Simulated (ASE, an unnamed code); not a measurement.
# Structural relaxation of fluorite-type ScH2, an end member of the LuH2–ScH2 series (96 atoms)

How does fluorite-type ScH2, an end member of the LuH2–ScH2 series (96 atoms) relax, and what do bonds, charges and levels look like afterwards?

Main program and level: unnamed code; Kohn-Sham DFT, PBE, PAW (set soft_2), plane waves.

### Step 1. Set-up

The cell holds 96 atoms: 32 Sc and 64 H. Its edges and angles: a = 9.566 Å, b = 9.566 Å, c = 9.566 Å, α = 90.0°, β = 90.0°, γ = 90.0°. It derives from LuH2 (fluorite-type), repeated 2×2×2. Fluorite-type LuH2, 2 x 2 x 2 conventional cells, 32 of 32 Lu sites given to Sc at random (x = 1.000), lattice by Vegard's rule (a = 4.783 Å); not relaxed, displaced by a Gaussian of 0.02 Å.

### Step 2. Relaxation

With the cell held, the atoms are moved downhill towards a nearby minimum.

Contents of input.yaml:

```yaml
crystal:
  lattice:
    - [9.5664, 0.0, 0.0]
    - [0.0, 9.5664, 0.0]
    - [0.0, 0.0, 9.5664]
  atoms:
    - { symbol: Sc, position: [0.99823, 0.99807, 0.00131] }
    - { symbol: H, position: [0.1227, 0.1254, 0.12487] }
    - { symbol: H, position: [0.37341, 0.37564, 0.37387] }
    - { symbol: Sc, position: [0.99848, 0.25218, 0.24846] }
    [... 86 atom lines left out ...]
    - { symbol: Sc, position: [0.75242, 0.5009, 0.75001] }
    - { symbol: H, position: [0.87651, 0.6243, 0.8736] }
    - { symbol: H, position: [0.62494, 0.87128, 0.62244] }
    - { symbol: Sc, position: [0.74853, 0.74717, 0.50504] }
    - { symbol: H, position: [0.87295, 0.87516, 0.62413] }
    - { symbol: H, position: [0.62555, 0.62515, 0.87552] }
kpoints:
  mp_grid: { grid: [2, 2, 2] }
hamiltonian:
  xc: pbe
scf:
  occupations: { method: gaussian, width: 0.025 }
output:
  forces: true
relax:
  f_tol: 0.05
  max_steps: 42
```

Launch:

```
$ dft run input.yaml --threads 4 --pin off --max-ram 8192MiB --backend cpu --events-out ev --progress --plain --runs-dir out
```

The job ended after 1.8 min (4 threads of Arm Neoverse V2, shared host; peak memory 5.7 GiB; 6.7 min of CPU time).

Step by step:

| step | energy less that of the first step (eV) | largest force component (eV/Å) |
| --- | --- | --- |
| 1 | 0.0000 | 0.6202 |
| 2 | 0.7855 | 0.9005 |
| 3 | -0.3188 | 0.0113 |

Relaxation step 2 was tried and not accepted.

The atoms that moved most (Å):

| atom | dx | dy | dz | length |
| --- | --- | --- | --- | --- |
| Sc94 | 0.011 | 0.029 | -0.052 | 0.061 |
| H77 | 0.037 | 0.046 | 0.010 | 0.060 |
| Sc82 | 0.048 | -0.008 | -0.031 | 0.058 |
| H69 | -0.040 | 0.011 | -0.026 | 0.049 |
| H71 | -0.019 | 0.016 | 0.041 | 0.049 |
| Sc49 | -0.035 | 0.008 | 0.030 | 0.047 |
| H66 | -0.027 | 0.036 | 0.001 | 0.045 |
| H87 | -0.029 | 0.009 | 0.033 | 0.045 |

The relaxation changed the energy by -3.32 meV/atom, and atoms moved by 0.033 Å r.m.s., 0.061 Å at most.

### Step 3. Structure statistics after relaxation

Density 2.85 g/cm³, 9.120 Å³ an atom.

Pair distribution functions g(r), in bins of 0.1 Å:

| r (Å) | total | H-H | H-Sc | Sc-Sc |
| --- | --- | --- | --- | --- |
| 1.95 | 0.00 | 0.00 | 0.00 | 0.00 |
| 2.05 | 8.99 | 0.00 | 20.20 | 0.00 |
| 2.15 | 0.00 | 0.00 | 0.00 | 0.00 |
| 2.25 | 0.00 | 0.00 | 0.00 | 0.00 |
| 2.35 | 5.15 | 11.60 | 0.00 | 0.00 |
| 2.45 | 0.00 | 0.00 | 0.00 | 0.00 |
| 2.55 | 0.00 | 0.00 | 0.00 | 0.00 |
| 2.65 | 0.00 | 0.00 | 0.00 | 0.00 |
| 2.75 | 0.00 | 0.00 | 0.00 | 0.00 |
| 2.85 | 0.00 | 0.00 | 0.00 | 0.00 |
| 2.95 | 0.00 | 0.00 | 0.00 | 0.00 |
| 3.05 | 0.00 | 0.00 | 0.00 | 0.00 |
| 3.15 | 0.00 | 0.00 | 0.00 | 0.00 |
| 3.25 | 0.00 | 0.00 | 0.00 | 0.00 |
| 3.35 | 7.65 | 11.50 | 0.00 | 22.90 |
| 3.45 | 0.00 | 0.00 | 0.00 | 0.00 |
| 3.55 | 0.00 | 0.00 | 0.00 | 0.00 |
| 3.65 | 0.00 | 0.00 | 0.00 | 0.00 |
| 3.75 | 0.00 | 0.00 | 0.00 | 0.00 |
| 3.85 | 0.00 | 0.00 | 0.00 | 0.00 |
| 3.95 | 7.35 | 0.00 | 16.50 | 0.00 |
| 4.05 | 0.00 | 0.00 | 0.00 | 0.00 |
| 4.15 | 2.27 | 5.12 | 0.00 | 0.00 |
| 4.25 | 0.00 | 0.00 | 0.00 | 0.00 |
| 4.35 | 0.00 | 0.00 | 0.00 | 0.00 |
| 4.45 | 0.00 | 0.00 | 0.00 | 0.00 |
| 4.55 | 0.00 | 0.00 | 0.00 | 0.00 |
| 4.65 | 0.00 | 0.00 | 0.00 | 0.00 |
| 4.75 | 1.91 | 2.86 | 0.00 | 5.73 |
| 4.85 | 0.00 | 0.00 | 0.00 | 0.00 |
| 4.95 | 0.00 | 0.00 | 0.00 | 0.00 |
| 5.05 | 0.00 | 0.00 | 0.00 | 0.00 |
| 5.15 | 0.00 | 0.00 | 0.00 | 0.00 |
| 5.25 | 4.25 | 0.00 | 9.57 | 0.00 |
| 5.35 | 4.09 | 9.21 | 0.00 | 0.00 |
| 5.45 | 0.00 | 0.00 | 0.00 | 0.00 |
| 5.55 | 0.00 | 0.00 | 0.00 | 0.00 |
| 5.65 | 0.00 | 0.00 | 0.00 | 0.00 |
| 5.75 | 0.00 | 0.00 | 0.00 | 0.00 |
| 5.85 | 5.05 | 7.57 | 0.00 | 15.10 |
| 5.95 | 0.00 | 0.00 | 0.00 | 0.00 |
| 6.05 | 0.00 | 0.00 | 0.00 | 0.00 |
| 6.15 | 0.00 | 0.00 | 0.00 | 0.00 |
| 6.25 | 4.00 | 0.00 | 8.99 | 0.00 |

Bonds by pair of elements; cutoffs follow the first minimum of g(r), held within bounds set by covalent radii, and pairs that aren't listed don't count as bonded (cutoffs were set anew for this text, so counts can differ from the run's own analysis):

| pair A-B | cutoff (Å) | bonds | mean length (Å) | spread (Å) | shortest (Å) | B about A | A about B |
| --- | --- | --- | --- | --- | --- | --- | --- |
| H-Sc | 2.48 | 256 | 2.07 | 0.001 | 2.07 | 4 | 8 |

How many atoms have how many bonded neighbours:

| element | mean | 4 | 8 |
| --- | --- | --- | --- |
| H | 4 | 64 | 0 |
| Sc | 8 | 0 | 32 |

Bond angles, per cent of each kind in bins of 5°:

| angle (°) | H-Sc-H | Sc-H-Sc |
| --- | --- | --- |
| 70–75 | 42.9 | 0.0 |
| 75–80 | 0.0 | 0.0 |
| 80–85 | 0.0 | 0.0 |
| 85–90 | 0.0 | 0.0 |
| 90–95 | 0.0 | 0.0 |
| 95–100 | 0.0 | 0.0 |
| 100–105 | 0.0 | 0.0 |
| 105–110 | 42.9 | 100.0 |
| 110–115 | 0.0 | 0.0 |
| 115–120 | 0.0 | 0.0 |
| 120–125 | 0.0 | 0.0 |
| 125–130 | 0.0 | 0.0 |
| 130–135 | 0.0 | 0.0 |
| 135–140 | 0.0 | 0.0 |
| 140–145 | 0.0 | 0.0 |
| 145–150 | 0.0 | 0.0 |
| 150–155 | 0.0 | 0.0 |
| 155–160 | 0.0 | 0.0 |
| 160–165 | 0.0 | 0.0 |
| 165–170 | 0.0 | 0.0 |
| 170–175 | 0.0 | 0.0 |
| 175–180 | 14.3 | 0.0 |

Bond angles (no mean is given where the spread exceeds 20°):

| angle | count | mean (°) | spread (°) |
| --- | --- | --- | --- |
| H-Sc-H | 896 | - | - |
| Sc-H-Sc | 384 | 110 | 0.1 |

For some of the pairs, g(r) has its first main peak near 2.38 Å (H-H), 2.08 Å (H-Sc) and 3.38 Å (Sc-Sc). By these cutoffs all H atoms have 4 and all Sc atoms have 8 bonded neighbours.

### Step 4. Single point at the relaxed geometry

One more single point at the end of the walk gives the fuller output and checks the residual forces.

Contents of input.yaml:

```yaml
crystal:
  lattice:
    - [9.5664, 0.0, 0.0]
    - [0.0, 9.5664, 0.0]
    - [0.0, 0.0, 9.5664]
  atoms:
    - { symbol: Sc, position: [0.99972, 0.00033, 0.99943] }
    - { symbol: H, position: [0.12478, 0.12532, 0.12447] }
    - { symbol: H, position: [0.37492, 0.37545, 0.37451] }
    - { symbol: Sc, position: [0.99993, 0.25037, 0.24963] }
    [... 86 atom lines left out ...]
    - { symbol: Sc, position: [0.75009, 0.50035, 0.74963] }
    - { symbol: H, position: [0.87487, 0.62542, 0.87456] }
    - { symbol: H, position: [0.62486, 0.87524, 0.6245] }
    - { symbol: Sc, position: [0.74973, 0.75023, 0.49958] }
    - { symbol: H, position: [0.87479, 0.87523, 0.62445] }
    - { symbol: H, position: [0.62483, 0.62529, 0.87447] }
kpoints:
  mp_grid: { grid: [2, 2, 2] }
hamiltonian:
  xc: pbe
scf:
  occupations: { method: gaussian, width: 0.025 }
output:
  forces: true
  stress: true
  populations: true
  dos:
    method: { smearing: { sigma: 0.08 } }
    de: 0.1
    projected: { site_lists: { H: [H], Sc: [Sc] } }
  eigenvalues: true
  write_density: true
  write_potential: true
  volumetric_format: npy
```

Run time: 81 s. Hardware: 4 threads; peak memory 5.6 GiB.

Numbers from this run:

* free energy: -69426.9195 eV
* free energy per atom: -723.1971 eV/atom
* SCF cycles: 6
* pressure: -0.636 GPa
* r.m.s. force component: 0.00326 eV/Å
* longest force: 0.01342 eV/Å
* Fermi energy: 9.067 eV
* levels partly filled by over 2 per cent: 24
* spilling of the projection: 0.004665

Löwdin charges by element (they lack the spilled electrons, 0.020 e an atom on average):

| element | coordination | atoms | mean charge (e) | spread | least | most |
| --- | --- | --- | --- | --- | --- | --- |
| H | all | 64 | -0.265 | 1.0e-4 | -0.265 | -0.265 |
| Sc | all | 32 | 0.590 | 2.0e-4 | 0.59 | 0.591 |

Density of states as counts of states in windows of 1 eV (from the Fermi level), total and the larger projections:

| from (eV) | to (eV) | total | Sc d | H s | Sc s |
| --- | --- | --- | --- | --- | --- |
| -18 | -9 | 0.0 | 0.0 | 0.0 | 0.0 |
| -9 | -8 | 3.4 | 0.0 | 1.5 | 1.8 |
| -8 | -7 | 5.1 | 0.1 | 2.6 | 2.3 |
| -7 | -6 | 19.5 | 2.6 | 11.0 | 5.4 |
| -6 | -5 | 27.5 | 6.6 | 17.1 | 3.1 |
| -5 | -4 | 51.1 | 16.3 | 33.3 | 0.1 |
| -4 | -3 | 14.7 | 6.3 | 8.1 | 0.1 |
| -3 | -2 | 5.0 | 2.2 | 2.8 | 0.0 |
| -2 | -1 | 7.4 | 5.9 | 0.9 | 0.4 |
| -1 | 0 | 26.8 | 24.5 | 0.5 | 0.4 |
| 0 | 1 | 23.0 | 21.3 | 0.4 | 0.3 |
| 1 | 2 | 47.1 | 46.0 | 0.1 | 0.2 |

The curve was stored every 0.100 eV, coarse against its broadening of 0.08 eV, so these counts are rough.

The stored curve holds about 160 of the 416 electrons; the rest, give or take the few that broadening carries across the Fermi level, lie in deeper levels below its range.

The levels nearest the highest filled one (over half full), pooled over k-points and spins:

| level less the highest filled one (eV) | occupation |
| --- | --- |
| -0.0016 | 1.47 |
| -5.0e-4 | 1.43 |
| -5.0e-4 | 1.43 |
| -4.0e-4 | 1.42 |
| 0 | 1.41 |
| 0 | 1.41 |
| 0.214 | 0 |
| 0.334 | 0 |
| 0.335 | 0 |
| 0.335 | 0 |
| 0.335 | 0 |
| 0.335 | 0 |

Mean Löwdin charges: H -0.26, Sc +0.59 e (they miss 0.47 % of the electrons, so they add up to more than the cell's charge). Within 0.4 eV of the Fermi level the largest share is Sc d (96 % of the projected weight).

### Step 5. What came out

```json
{
  "energy change in the relaxation": "-3.321 meV/atom",
  "r.m.s. displacement": "0.033 Å",
  "largest displacement": "0.061 Å",
  "free energy per atom": "-723.1971 eV/atom",
  "density": "2.851 g/cm³",
  "pressure": "-0.636 GPa",
  "r.m.s. force component": "0.00326 eV/Å",
  "wall time of the 2 DFT runs": "3.1 min"
}
```

Relaxation lowers the energy by 3.32 meV/atom and moves atoms by 0.033 Å r.m.s. By the final cutoffs no bond was broken or made. The r.m.s. move is of the size of the random displacements put into the start (0.035 Å r.m.s. in three dimensions). From the first step to the last the energy fell by 0.319 eV, and the largest move was 0.06 Å (Sc94, with 1 other atom within 2 % of it). By these cutoffs all H atoms have 4 and all Sc atoms have 8 bonded neighbours. Levels near the Fermi energy are neither full nor empty under the smearing, so no gap is quoted.

[Logs are printed without paths, hosts, clocks, repeated set-up lines and the standing remarks that a program may print on its own settings, such as how far it seeks lower states.]

[Hosts, paths, dates, database ids (printed as entryN), source tags and the programs' standing remarks are cut or masked in the printed files.]
